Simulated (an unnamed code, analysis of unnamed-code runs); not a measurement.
# A hop of Na in LaBr3 (P6_3/m), charge +1, part 3 of 4

Wanted: path and barrier of a jump of Na in LaBr3 (P6_3/m) at charge +1. The case: Na_i hop between interstitial places, in a cell of 72 host atoms with 1 Na put in.

unnamed code; plane-wave PAW DFT, PBEsol; nudged elastic band between two relaxed defect structures at fixed charge in a uniform background.

So far: The starting structure; Relaxation of the start point, charge +1; Relaxation of the end point, charge +1.

### 4. Nudged elastic band, charge +1

5 movable images are laid between the ends on a pair-potential path, which keeps atoms from colliding in the first guess. Each image feels the true force across the path and a spring force along it. The highest image is set to climb to the top of the path.

This step: plane-wave PAW DFT, PBEsol; nudged elastic band between two relaxed defect structures at fixed charge in a uniform background.

qp1.neb/input.yaml reads:

```yaml
crystal:
  lattice:
    - [11.9114944, 6.87710455, 0.0]
    - [-11.91149445, 6.87710447, 0.0]
    - [0.0, 0.0, 13.31769232]
  atoms:
    - { symbol: La, position: [0.00061017, 0.33329145, 0.24981995] }
    - { symbol: La, position: [0.33261758, -0.00031752, 0.24979475] }
    - { symbol: La, position: [0.66691207, 0.66750152, 0.24978092] }
    - { symbol: La, position: [-0.00042501, 0.66684227, 0.08385864] }
    - { symbol: La, position: [0.33347782, 0.33300713, 0.08368257] }
    - { symbol: La, position: [0.66734849, 0.00077863, 0.08388338] }
    - { symbol: Br, position: [0.10431574, 0.59521528, 0.2502707] }
    - { symbol: Br, position: [0.43834188, 0.26164874, 0.24963574] }
    - { symbol: Br, position: [0.77187835, 0.92952603, 0.25053016] }
    - { symbol: Br, position: [0.17695279, 0.43846732, 0.084156] }
    - { symbol: Br, position: [0.5092683, 0.10454707, 0.08349809] }
    - { symbol: Br, position: [0.84280605, 0.77214203, 0.08322849] }
    - { symbol: Br, position: [0.22820602, 0.07098355, 0.08305914] }
    - { symbol: Br, position: [0.56187801, 0.73873926, 0.08409456] }
    - { symbol: Br, position: [0.89574388, 0.40501852, 0.08347835] }
    - { symbol: Br, position: [0.15777653, 0.22852374, 0.25054533] }
    - { symbol: Br, position: [0.49070075, 0.89585764, 0.25024173] }
    - { symbol: Br, position: [0.82314181, 0.56179858, 0.24948671] }
    - { symbol: Br, position: [0.07070806, 0.84274026, 0.25044217] }
    - { symbol: Br, position: [0.40522614, 0.50952877, 0.2501609] }
    - { symbol: Br, position: [0.73858814, 0.17707508, 0.24950925] }
    - { symbol: Br, position: [0.26154654, 0.82338054, 0.08416474] }
    - { symbol: Br, position: [0.59527645, 0.49086843, 0.08323934] }
    - { symbol: Br, position: [0.92947038, 0.15755961, 0.08320116] }
    - { symbol: La, position: [-0.00109434, 0.33658664, 0.58213997] }
    - { symbol: La, position: [0.33741978, 0.00129897, 0.58209355] }
    - { symbol: La, position: [0.664025, 0.66295109, 0.58221743] }
    - { symbol: La, position: [-0.00162167, 0.66510238, 0.41493876] }
    - { symbol: La, position: [0.3352655, 0.33380897, 0.41500918] }
    - { symbol: La, position: [0.66654466, 0.00181478, 0.41491548] }
    - { symbol: Br, position: [0.10500749, 0.59688149, 0.58261017] }
    - { symbol: Br, position: [0.43790177, 0.26285069, 0.58434075] }
    - { symbol: Br, position: [0.7714109, 0.92754354, 0.58388111] }
    - { symbol: Br, position: [0.17595899, 0.43752709, 0.41724805] }
    - { symbol: Br, position: [0.51012988, 0.10612705, 0.41596693] }
    - { symbol: Br, position: [0.84290581, 0.77112859, 0.41787128] }
    - { symbol: Br, position: [0.22915497, 0.07201662, 0.41796432] }
    - { symbol: Br, position: [0.5629793, 0.73870496, 0.41722099] }
    - { symbol: Br, position: [0.89409358, 0.40445466, 0.41605375] }
    - { symbol: Br, position: [0.15615477, 0.22912457, 0.58387117] }
    - { symbol: Br, position: [0.4916551, 0.89532931, 0.58257133] }
    - { symbol: Br, position: [0.82488756, 0.56250563, 0.58454345] }
    - { symbol: Br, position: [0.07275647, 0.84421266, 0.58395347] }
    - { symbol: Br, position: [0.40373538, 0.50878832, 0.58270904] }
    - { symbol: Br, position: [0.73740503, 0.17536871, 0.58442694] }
    - { symbol: Br, position: [0.26134749, 0.82435787, 0.41711763] }
    - { symbol: Br, position: [0.59593905, 0.49014918, 0.416015] }
    - { symbol: Br, position: [0.92829326, 0.15757924, 0.41794031] }
    - { symbol: La, position: [0.00163713, 0.33512214, 0.91872308] }
    - { symbol: La, position: [0.33353058, -0.00137273, 0.9186649] }
    - { symbol: La, position: [0.6652468, 0.66693595, 0.91877162] }
    - { symbol: La, position: [0.00131807, 0.66414837, 0.75168051] }
    - { symbol: La, position: [0.33641467, 0.33769, 0.75145574] }
    - { symbol: La, position: [0.66274367, -0.00087966, 0.751606] }
    - { symbol: Br, position: [0.10609843, 0.5959055, 0.91767355] }
    - { symbol: Br, position: [0.43737628, 0.26160574, 0.91624135] }
    - { symbol: Br, position: [0.77104732, 0.92858052, 0.91579821] }
    - { symbol: Br, position: [0.17522945, 0.43794219, 0.74932067] }
    - { symbol: Br, position: [0.50836762, 0.10501511, 0.75104179] }
    - { symbol: Br, position: [0.84441559, 0.77187902, 0.74995899] }
    - { symbol: Br, position: [0.22866282, 0.07296205, 0.74964694] }
    - { symbol: Br, position: [0.56257262, 0.73775064, 0.74926036] }
    - { symbol: Br, position: [0.89526596, 0.40383424, 0.75107893] }
    - { symbol: Br, position: [0.1574691, 0.22936056, 0.91574802] }
    - { symbol: Br, position: [0.48984375, 0.8942406, 0.91764641] }
    - { symbol: Br, position: [0.82435208, 0.56291169, 0.91647081] }
    - { symbol: Br, position: [0.07190562, 0.84279056, 0.91590224] }
    - { symbol: Br, position: [0.4043438, 0.51051626, 0.91755116] }
    - { symbol: Br, position: [0.73853828, 0.17605953, 0.91644275] }
    - { symbol: Br, position: [0.26261451, 0.82503969, 0.74941598] }
    - { symbol: Br, position: [0.59670082, 0.49194604, 0.75127608] }
    - { symbol: Br, position: [0.92737906, 0.15617622, 0.74966282] }
    - { symbol: Na, position: [3.85e-06, 0.00036606, 0.66640784] }
total_charge: 1
basis:
  ecutwfc: 420
  xc_grid: 2
hamiltonian:
  xc: pbesol
kpoints:
  mp_grid: { grid: [1, 1, 1], shift: [0.25, 0.25, 0.25] }
scf:
  occupations: { method: fixed }
  max_iter: 120
output:
  forces: true
neb:
  images: 5
  f_tol: 0.04
  climbing: true
  initial_path: idpp
  max_iterations: 45
  order_check: false
  final_atoms:
    - { symbol: La, position: [0.00033684, 0.33330477, 0.25038809] }
    - { symbol: La, position: [0.33292781, -4.874e-05, 0.25039259] }
[... 30 atom lines left out ...]
    - { symbol: Br, position: [0.77087904, 0.92833308, 0.58444651] }
[... 6 atom lines left out ...]
    - { symbol: Br, position: [0.15735194, 0.22944755, 0.58441068] }
[... 2 atom lines left out ...]
    - { symbol: Br, position: [0.07199665, 0.84288829, 0.58445478] }
[... 8 atom lines left out ...]
    - { symbol: La, position: [0.00150393, 0.66408671, 0.74877454] }
[... 1 atom line left out ...]
    - { symbol: La, position: [0.66254188, -0.00117656, 0.7487548] }
[... 2 atom lines left out ...]
    - { symbol: Br, position: [0.77144847, 0.92740183, 0.91631933] }
[... 2 atom lines left out ...]
    - { symbol: Br, position: [0.84427788, 0.77155011, 0.75045621] }
    - { symbol: Br, position: [0.22867386, 0.07300609, 0.750432] }
[... 2 atom lines left out ...]
    - { symbol: Br, position: [0.15579842, 0.22880716, 0.91633198] }
[... 2 atom lines left out ...]
    - { symbol: Br, position: [0.0729131, 0.8444102, 0.91635637] }
[... 4 atom lines left out ...]
    - { symbol: Br, position: [0.927192, 0.15603254, 0.75047932] }
    - { symbol: Na, position: [5.051e-05, 0.00023974, 0.83297674] }
```

On the command line:

```console
dft run input.yaml --threads 4 --pin off --max-ram 14131MiB --backend cpu --events-out ev --progress --plain --runs-dir out
```

Numbers of over 12 decimals in the logs are rounded to 6 here.

The log of the run:

```text
[...]
Warning: neb: disabling space-group detection — the band's intermediate images generally break the endpoint symmetry, so the full k-mesh is solved, and no spatial operation symmetrises the density, except that a semilocal band can use its path's symmetry [...]
[...]
parallel-image band execution: 2 concurrent image workers
NEB image 0
Crystal: 73 atoms, lattice volume = 2181.880 Å³
Basis set: ecut = 420 eV, 42573 PW (Γ), exchange–correlation on 192×192×180 points (8 copies of the dense FFT grid, shifted against one another)
Bands: 365, of which v1, the nominal top of the filled ones, is band 292 counted from 1 (291 counted from 0)
Symmetry: 1 space group operations
k-points: 1
[...]
SCF iter   1: F=—  HF=-260303.352073 eV  |F-HF|=—  |Δ(HF+E_count)|=         —  Δρ=3.64e-3  dr2=4.56e-1  ethr=1.77e-3  ⟨swp⟩=7.0  Hψ=1500  notcnv=0  defer=46
[...]
SCF iter   8: F=-260303.353379 eV  HF=-260303.353379 eV  |F-HF|=6.55e-8  |Δ(HF+E_count)|=   1.02e-6  Δρ=1.17e-6  dr2=3.57e-8  ethr=1.71e-11  ⟨swp⟩=5.0  Hψ=1402  notcnv=0
SCF 1 converged in 8 iterations: F = -260303.353379 eV  dr2 = 3.57e-8
[...]
NSCF: frozen V_eff on 1 k-points
NEB image 6
SCF iter   1: F=—  HF=-260303.352561 eV  |F-HF|=—  |Δ(HF+E_count)|=         —  Δρ=3.64e-3  dr2=4.56e-1  ethr=1.77e-3  ⟨swp⟩=7.0  Hψ=1505  notcnv=0  defer=42
[...]
SCF iter   8: F=-260303.353917 eV  HF=-260303.353917 eV  |F-HF|=7.07e-8  |Δ(HF+E_count)|=   1.07e-6  Δρ=1.18e-6  dr2=3.72e-8  ethr=1.71e-11  ⟨swp⟩=5.0  Hψ=1402  notcnv=0
SCF 2 converged in 8 iterations: F = -260303.353917 eV  dr2 = 3.72e-8
[...]
NEB end point (image 0): max|allowed force component| = 7.300e-3 eV/Å (the criterion of neb.relax_end_points is 1.000e-2)
NEB end point (image 6): max|allowed force component| = 3.928e-3 eV/Å (the criterion of neb.relax_end_points is 1.000e-2)
NEB image 1
SCF iter   1: F=—  HF=-260303.315899 eV  |F-HF|=—  |Δ(HF+E_count)|=         —  Δρ=3.64e-3  dr2=4.53e-1  ethr=1.77e-3  ⟨swp⟩=7.0  Hψ=1507  notcnv=0  defer=46
[...]
SCF iter   8: F=-260303.318290 eV  HF=-260303.318290 eV  |F-HF|=6.09e-8  |Δ(HF+E_count)|=   1.02e-6  Δρ=1.18e-6  dr2=3.58e-8  ethr=1.71e-11  ⟨swp⟩=5.0  Hψ=1402  notcnv=0
SCF 3 converged in 8 iterations: F = -260303.318290 eV  dr2 = 3.58e-8
NEB image 2
SCF iter   1: F=—  HF=-260303.244369 eV  |F-HF|=—  |Δ(HF+E_count)|=         —  Δρ=3.63e-3  dr2=4.48e-1  ethr=1.77e-3  ⟨swp⟩=7.0  Hψ=1500  notcnv=0  defer=49
[...]
SCF iter   8: F=-260303.247945 eV  HF=-260303.247945 eV  |F-HF|=7.93e-8  |Δ(HF+E_count)|=   1.35e-6  Δρ=1.18e-6  dr2=4.01e-8  ethr=1.71e-11  ⟨swp⟩=5.0  Hψ=1404  notcnv=0
SCF 4 converged in 8 iterations: F = -260303.247945 eV  dr2 = 4.01e-8
NEB image 3
SCF iter   1: F=—  HF=-260303.207668 eV  |F-HF|=—  |Δ(HF+E_count)|=         —  Δρ=3.63e-3  dr2=4.47e-1  ethr=1.77e-3  ⟨swp⟩=7.0  Hψ=1501  notcnv=0  defer=47
[...]
SCF iter   8: F=-260303.211444 eV  HF=-260303.211444 eV  |F-HF|=6.36e-8  |Δ(HF+E_count)|=   1.33e-6  Δρ=1.19e-6  dr2=3.91e-8  ethr=1.71e-11  ⟨swp⟩=5.0  Hψ=1404  notcnv=0
SCF 5 converged in 8 iterations: F = -260303.211444 eV  dr2 = 3.91e-8
NEB image 4
SCF iter   1: F=—  HF=-260303.243386 eV  |F-HF|=—  |Δ(HF+E_count)|=         —  Δρ=3.63e-3  dr2=4.48e-1  ethr=1.77e-3  ⟨swp⟩=7.0  Hψ=1500  notcnv=0  defer=48
[...]
SCF iter   8: F=-260303.247097 eV  HF=-260303.247097 eV  |F-HF|=6.78e-8  |Δ(HF+E_count)|=   1.07e-6  Δρ=1.15e-6  dr2=3.70e-8  ethr=1.71e-11  ⟨swp⟩=5.0  Hψ=1401  notcnv=0
SCF 6 converged in 8 iterations: F = -260303.247097 eV  dr2 = 3.70e-8
NEB image 5
SCF iter   1: F=—  HF=-260303.315270 eV  |F-HF|=—  |Δ(HF+E_count)|=         —  Δρ=3.64e-3  dr2=4.52e-1  ethr=1.77e-3  ⟨swp⟩=7.0  Hψ=1505  notcnv=0  defer=45
[...]
SCF iter   8: F=-260303.317746 eV  HF=-260303.317746 eV  |F-HF|=7.60e-8  |Δ(HF+E_count)|=   1.60e-6  Δρ=1.14e-6  dr2=4.06e-8  ethr=1.71e-11  ⟨swp⟩=5.0  Hψ=1405  notcnv=0
SCF 7 converged in 8 iterations: F = -260303.317746 eV  dr2 = 4.06e-8
NEB iter   1: max|band force component| = 4.379e-1 eV/Å  barrier→ = 0.1419 eV  barrier← = 0.1425 eV  CI = image 3  Δτ_max = 0.0552 Å  (56 SCF iters)
NEB image 1
[...]
iter 1 solved again at ethr=2.43e-6 eV; its pass at ethr=3.10e-3 eV (dr2=1.42e-2 eV) is discarded
[...]
SCF iter   6: F=-260303.329895 eV  HF=-260303.329895 eV  |F-HF|=5.45e-8  |Δ(HF+E_count)|=   4.18e-7  Δρ=1.04e-6  dr2=5.35e-8  ethr=1.71e-11  ⟨swp⟩=3.0  Hψ=1585  notcnv=0
SCF 8 converged in 6 iterations: F = -260303.329895 eV  dr2 = 5.35e-8
NEB image 2
[...]
SCF iter   7: F=-260303.281271 eV  HF=-260303.281271 eV  |F-HF|=2.54e-8  |Δ(HF+E_count)|=   1.35e-7  Δρ=6.01e-7  dr2=2.15e-8  ethr=1.71e-11  ⟨swp⟩=4.0  Hψ=1226  notcnv=0
SCF 9 converged in 7 iterations: F = -260303.281271 eV  dr2 = 2.15e-8
NEB image 3
[...]
SCF iter   7: F=-260303.256604 eV  HF=-260303.256604 eV  |F-HF|=3.33e-8  |Δ(HF+E_count)|=   1.71e-7  Δρ=6.76e-7  dr2=2.75e-8  ethr=1.71e-11  ⟨swp⟩=4.0  Hψ=1229  notcnv=0
SCF 10 converged in 7 iterations: F = -260303.256604 eV  dr2 = 2.75e-8
NEB image 4
[...]
SCF iter   7: F=-260303.280794 eV  HF=-260303.280794 eV  |F-HF|=2.42e-8  |Δ(HF+E_count)|=   1.31e-7  Δρ=5.96e-7  dr2=2.09e-8  ethr=1.71e-11  ⟨swp⟩=4.0  Hψ=1226  notcnv=0
SCF 11 converged in 7 iterations: F = -260303.280794 eV  dr2 = 2.09e-8
NEB image 5
[...]
SCF iter   6: F=-260303.329336 eV  HF=-260303.329336 eV  |F-HF|=4.77e-8  |Δ(HF+E_count)|=   3.78e-7  Δρ=9.98e-7  dr2=4.74e-8  ethr=1.71e-11  ⟨swp⟩=3.0  Hψ=1585  notcnv=0
SCF 12 converged in 6 iterations: F = -260303.329336 eV  dr2 = 4.74e-8
NEB iter   2: max|band force component| = 2.094e-1 eV/Å  barrier→ = 0.0968 eV  barrier← = 0.0973 eV  CI = image 3  Δτ_max = 0.0567 Å  (33 SCF iters)
NEB image 1
[...]
SCF iter   6: F=-260303.335922 eV  HF=-260303.335922 eV  |F-HF|=4.10e-8  |Δ(HF+E_count)|=   1.51e-7  Δρ=8.23e-7  dr2=2.72e-8  ethr=1.71e-11  ⟨swp⟩=5.0  Hψ=1404  notcnv=0
SCF 13 converged in 6 iterations: F = -260303.335922 eV  dr2 = 2.72e-8
NEB image 2
[...]
SCF iter   6: F=-260303.297560 eV  HF=-260303.297560 eV  |F-HF|=7.87e-8  |Δ(HF+E_count)|=   3.70e-7  Δρ=1.25e-6  dr2=5.88e-8  ethr=1.71e-11  ⟨swp⟩=3.0  Hψ=1609  notcnv=0
SCF 14 converged in 6 iterations: F = -260303.297560 eV  dr2 = 5.88e-8
NEB image 3
[...]
NEB image 4
[...]
SCF iter   6: F=-260303.300530 eV  HF=-260303.300530 eV  |F-HF|=3.59e-8  |Δ(HF+E_count)|=   2.10e-7  Δρ=8.63e-7  dr2=2.30e-8  ethr=1.71e-11  ⟨swp⟩=5.0  Hψ=1405  notcnv=0
SCF 21 converged in 6 iterations: F = -260303.300530 eV  dr2 = 2.30e-8
NEB image 5
[...]
SCF iter   6: F=-260303.336412 eV  HF=-260303.336412 eV  |F-HF|=1.66e-8  |Δ(HF+E_count)|=   6.36e-8  Δρ=5.36e-7  dr2=9.32e-9  ethr=1.71e-11  ⟨swp⟩=4.0  Hψ=1226  notcnv=0
SCF 22 converged in 6 iterations: F = -260303.336412 eV  dr2 = 9.32e-9
NEB image 1
[...]
NEB image 2
[...]
NEB image 4
[...]
NEB image 5
[...]
NEB image 3
[...]
the band table was solved once a step of the walk had ended and its energy, with any forces and stress, was formed, with the checks that follow a solve (1720 applications of the Hamiltonian). They found nothing against the state; [...]
NEB iter   4: max|band force component| = 2.403e-2 eV/Å  barrier→ = 0.0714 eV  barrier← = 0.0719 eV  CI = image 3  Δτ_max = 0.0000 Å  (30 SCF iters)
SCF converged after 6 iterations
Free energy (F): -260303.281974 eV
[...]
Internal energy: -260303.281974 eV  (E = F + TS)
E sigma→0 (E₀):  -260303.281974 eV
Fermi energy:    4.765714 eV
[...]
--- Forces (eV/Å), atoms counted from 1 ---
  atom   1  La    -0.00221918     0.00069519    -0.00036108
  atom   2  La     0.00232503    -0.00174221    -0.00011585
  [... 30 atoms left out ...]
  atom  33  Br    -0.00201275     0.00278706     0.00308446
  [... 6 atoms left out ...]
  atom  40  Br    -0.00376710     0.01071292    -0.00883308
  [... 2 atoms left out ...]
  atom  43  Br    -0.00100725     0.00554778     0.00293105
  [... 13 atoms left out ...]
  atom  57  Br    -0.00177425     0.00293257    -0.00344661
  [... 2 atoms left out ...]
  atom  60  Br     0.00736853    -0.01450218     0.00011016
  atom  61  Br    -0.01356918     0.00843762    -0.00027453
  [... 2 atoms left out ...]
  atom  64  Br    -0.00417323     0.01031898     0.00913715
  [... 2 atoms left out ...]
  atom  67  Br    -0.00103600     0.00558768    -0.00306300
  [... 4 atoms left out ...]
  atom  72  Br     0.00920317     0.01059443    -0.00001729
  atom  73  Na    -0.00500379    -0.02403121     0.00009738
  max |Σ_I F_I| component: 5.47e-5 eV/Å
--- Band table (eV) ---
[...]
this run last wrote the band of iteration 4 to <dir>
--- NEB band (7 images, 4 band iterations, 149 SCF iterations) ---
  forward barrier  = 0.071405 eV
  backward barrier = 0.071944 eV
  climbing image's point = of an order that was not read
  energies are F+E_penalty+E_count in eV, relative to image 0
  image     s (Å)  Δ vs image 0  max|band force component| (eV/Å)
      0    0.0000      0.000000                                 —
      1    0.3776      0.016390                          6.918e-3
      2    0.7552      0.052544                          1.788e-2
  *   3    1.1329      0.071405                          2.403e-2
      4    1.5061      0.052848                          1.802e-2
      5    1.8795      0.016966                          6.997e-3
      6    2.2528     -0.000538                                 —
  climbing-image geometry (image 3):
  cell:  # Å, volume = 2181.8799 Å³
    - [11.9114944, 6.87710455, 0.0]
    - [-11.91149445, 6.87710447, 0.0]
    - [0.0, 0.0, 13.31769232]
  atoms:
    - { symbol: La, position: [8.761311712052189e-5, 0.333167, 0.250097] }
    - { symbol: La, position: [0.333170, 0.000164, 0.250104] }
    - { symbol: La, position: [0.666818, 0.666968, 0.250093] }
    - { symbol: La, position: [-0.000878, 0.667014, 0.084368] }
    - { symbol: La, position: [0.333241, 0.332168, 0.084280] }
    - { symbol: La, position: [0.667931, 0.001274, 0.084419] }
    - { symbol: Br, position: [0.103965, 0.595179, 0.250155] }
    - { symbol: Br, position: [0.438064, 0.261629, 0.250141] }
    - { symbol: Br, position: [0.772496, 0.929488, 0.250140] }
    - { symbol: Br, position: [0.176170, 0.437214, 0.083419] }
    - { symbol: Br, position: [0.510294, 0.105494, 0.084024] }
    - { symbol: Br, position: [0.842585, 0.771703, 0.082749] }
    - { symbol: Br, position: [0.228851, 0.071185, 0.082633] }
    - { symbol: Br, position: [0.562649, 0.738948, 0.083775] }
    - { symbol: Br, position: [0.894672, 0.405133, 0.083949] }
    - { symbol: Br, position: [0.156919, 0.227658, 0.250141] }
    - { symbol: Br, position: [0.491368, 0.896263, 0.250149] }
    - { symbol: Br, position: [0.823460, 0.562308, 0.250134] }
    - { symbol: Br, position: [0.070836, 0.843278, 0.250151] }
    - { symbol: Br, position: [0.404662, 0.508616, 0.250159] }
    - { symbol: Br, position: [0.738838, 0.176882, 0.250144] }
    - { symbol: Br, position: [0.261321, 0.823803, 0.083897] }
    - { symbol: Br, position: [0.595143, 0.490116, 0.083830] }
    - { symbol: Br, position: [0.929044, 0.157848, 0.082614] }
    - { symbol: La, position: [0.000146, 0.336515, 0.581214] }
    - { symbol: La, position: [0.336184, -0.000524, 0.581096] }
    - { symbol: La, position: [0.664016, 0.664668, 0.581138] }
    - { symbol: La, position: [-0.000897, 0.666998, 0.415946] }
    - { symbol: La, position: [0.333236, 0.332171, 0.416058] }
    - { symbol: La, position: [0.667930, 0.001277, 0.415900] }
    - { symbol: Br, position: [0.105963, 0.596756, 0.581967] }
    - { symbol: Br, position: [0.437861, 0.262834, 0.583703] }
    - { symbol: Br, position: [0.772539, 0.928359, 0.585917] }
    - { symbol: Br, position: [0.176156, 0.437192, 0.416812] }
    - { symbol: Br, position: [0.510321, 0.105545, 0.416214] }
    - { symbol: Br, position: [0.842577, 0.771695, 0.417469] }
    - { symbol: Br, position: [0.228848, 0.071192, 0.417589] }
    - { symbol: Br, position: [0.562659, 0.738957, 0.416449] }
    - { symbol: Br, position: [0.894625, 0.405093, 0.416262] }
    - { symbol: Br, position: [0.154983, 0.226795, 0.586852] }
    - { symbol: Br, position: [0.490413, 0.893823, 0.581858] }
    - { symbol: Br, position: [0.824890, 0.562974, 0.583917] }
    - { symbol: Br, position: [0.072240, 0.844854, 0.585884] }
    - { symbol: Br, position: [0.403264, 0.509539, 0.582047] }
    - { symbol: Br, position: [0.737290, 0.175361, 0.583481] }
    - { symbol: Br, position: [0.261321, 0.823808, 0.416329] }
    - { symbol: Br, position: [0.595134, 0.490096, 0.416391] }
    - { symbol: Br, position: [0.929042, 0.157837, 0.417590] }
    - { symbol: La, position: [0.000158, 0.336536, 0.918973] }
    - { symbol: La, position: [0.336190, -0.000530, 0.919104] }
    - { symbol: La, position: [0.664028, 0.664678, 0.919043] }
    - { symbol: La, position: [0.002323, 0.664086, 0.750153] }
    - { symbol: La, position: [0.336902, 0.339149, 0.750177] }
    - { symbol: La, position: [0.661129, -0.001916, 0.750160] }
    - { symbol: Br, position: [0.105989, 0.596789, 0.918314] }
    - { symbol: Br, position: [0.437872, 0.262851, 0.916602] }
    - { symbol: Br, position: [0.772549, 0.928364, 0.914367] }
    - { symbol: Br, position: [0.174803, 0.438427, 0.750117] }
    - { symbol: Br, position: [0.509051, 0.104748, 0.750121] }
    - { symbol: Br, position: [0.842056, 0.768043, 0.750095] }
    - { symbol: Br, position: [0.234802, 0.074764, 0.750125] }
    - { symbol: Br, position: [0.561790, 0.737029, 0.750117] }
    - { symbol: Br, position: [0.895119, 0.404442, 0.750120] }
    - { symbol: Br, position: [0.154987, 0.226794, 0.913436] }
    - { symbol: Br, position: [0.490409, 0.893806, 0.918424] }
    - { symbol: Br, position: [0.824896, 0.562996, 0.916351] }
    - { symbol: Br, position: [0.072248, 0.844857, 0.914401] }
    - { symbol: Br, position: [0.403284, 0.509552, 0.918252] }
    - { symbol: Br, position: [0.737281, 0.175358, 0.916821] }
    - { symbol: Br, position: [0.263324, 0.824738, 0.750096] }
    - { symbol: Br, position: [0.596361, 0.491910, 0.750098] }
    - { symbol: Br, position: [0.924214, 0.159029, 0.750108] }
    - { symbol: Na, position: [0.002481, 0.002790, 0.750112] }
```

Wall time 17 min (4 threads of Arm Neoverse V2, shared host); peak memory 8.5 GiB.

Reading the cycles: dr2 is the Hartree energy of the density residual (eV), the measure of convergence; HF is the Harris–Foulkes estimate of the energy, which meets the free energy F at convergence.

Images along the path:

| image | path (Å) | energy (eV) | Na73: x, y, z (Å) |
| --- | --- | --- | --- |
| 0 | 0.000 | 0.0000 | -0.004, 0.003, 8.875 |
| 1 | 0.378 | 0.0164 | -0.002, 0.014, 9.240 |
| 2 | 0.755 | 0.0525 | -0.002, 0.028, 9.614 |
| 3 | 1.133 | 0.0714 | -0.004, 0.036, 9.990 |
| 4 | 1.506 | 0.0528 | -0.002, 0.028, 10.362 |
| 5 | 1.879 | 0.0170 | -0.002, 0.014, 10.731 |
| 6 | 2.253 | -0.0005 | -0.002, 0.002, 11.093 |

Numbers from this step:

| Quantity | Value |
| --- | --- |
| free energy | -260303.2820 eV |
| barrier forward | 0.07141 eV |
| barrier backward | 0.07194 eV |
| end less start | -5.38e-4 eV |
| hop length | 2.218 Å |

(Continued in part 4 of 4.)

[Logs are printed without paths, hosts, clocks, repeated set-up lines and the standing remarks that a program may print on its own settings, such as how far it seeks lower states.]

[Hosts, paths, dates, database ids (printed as entryN), source tags and the programs' standing remarks are cut or masked in the printed files.]
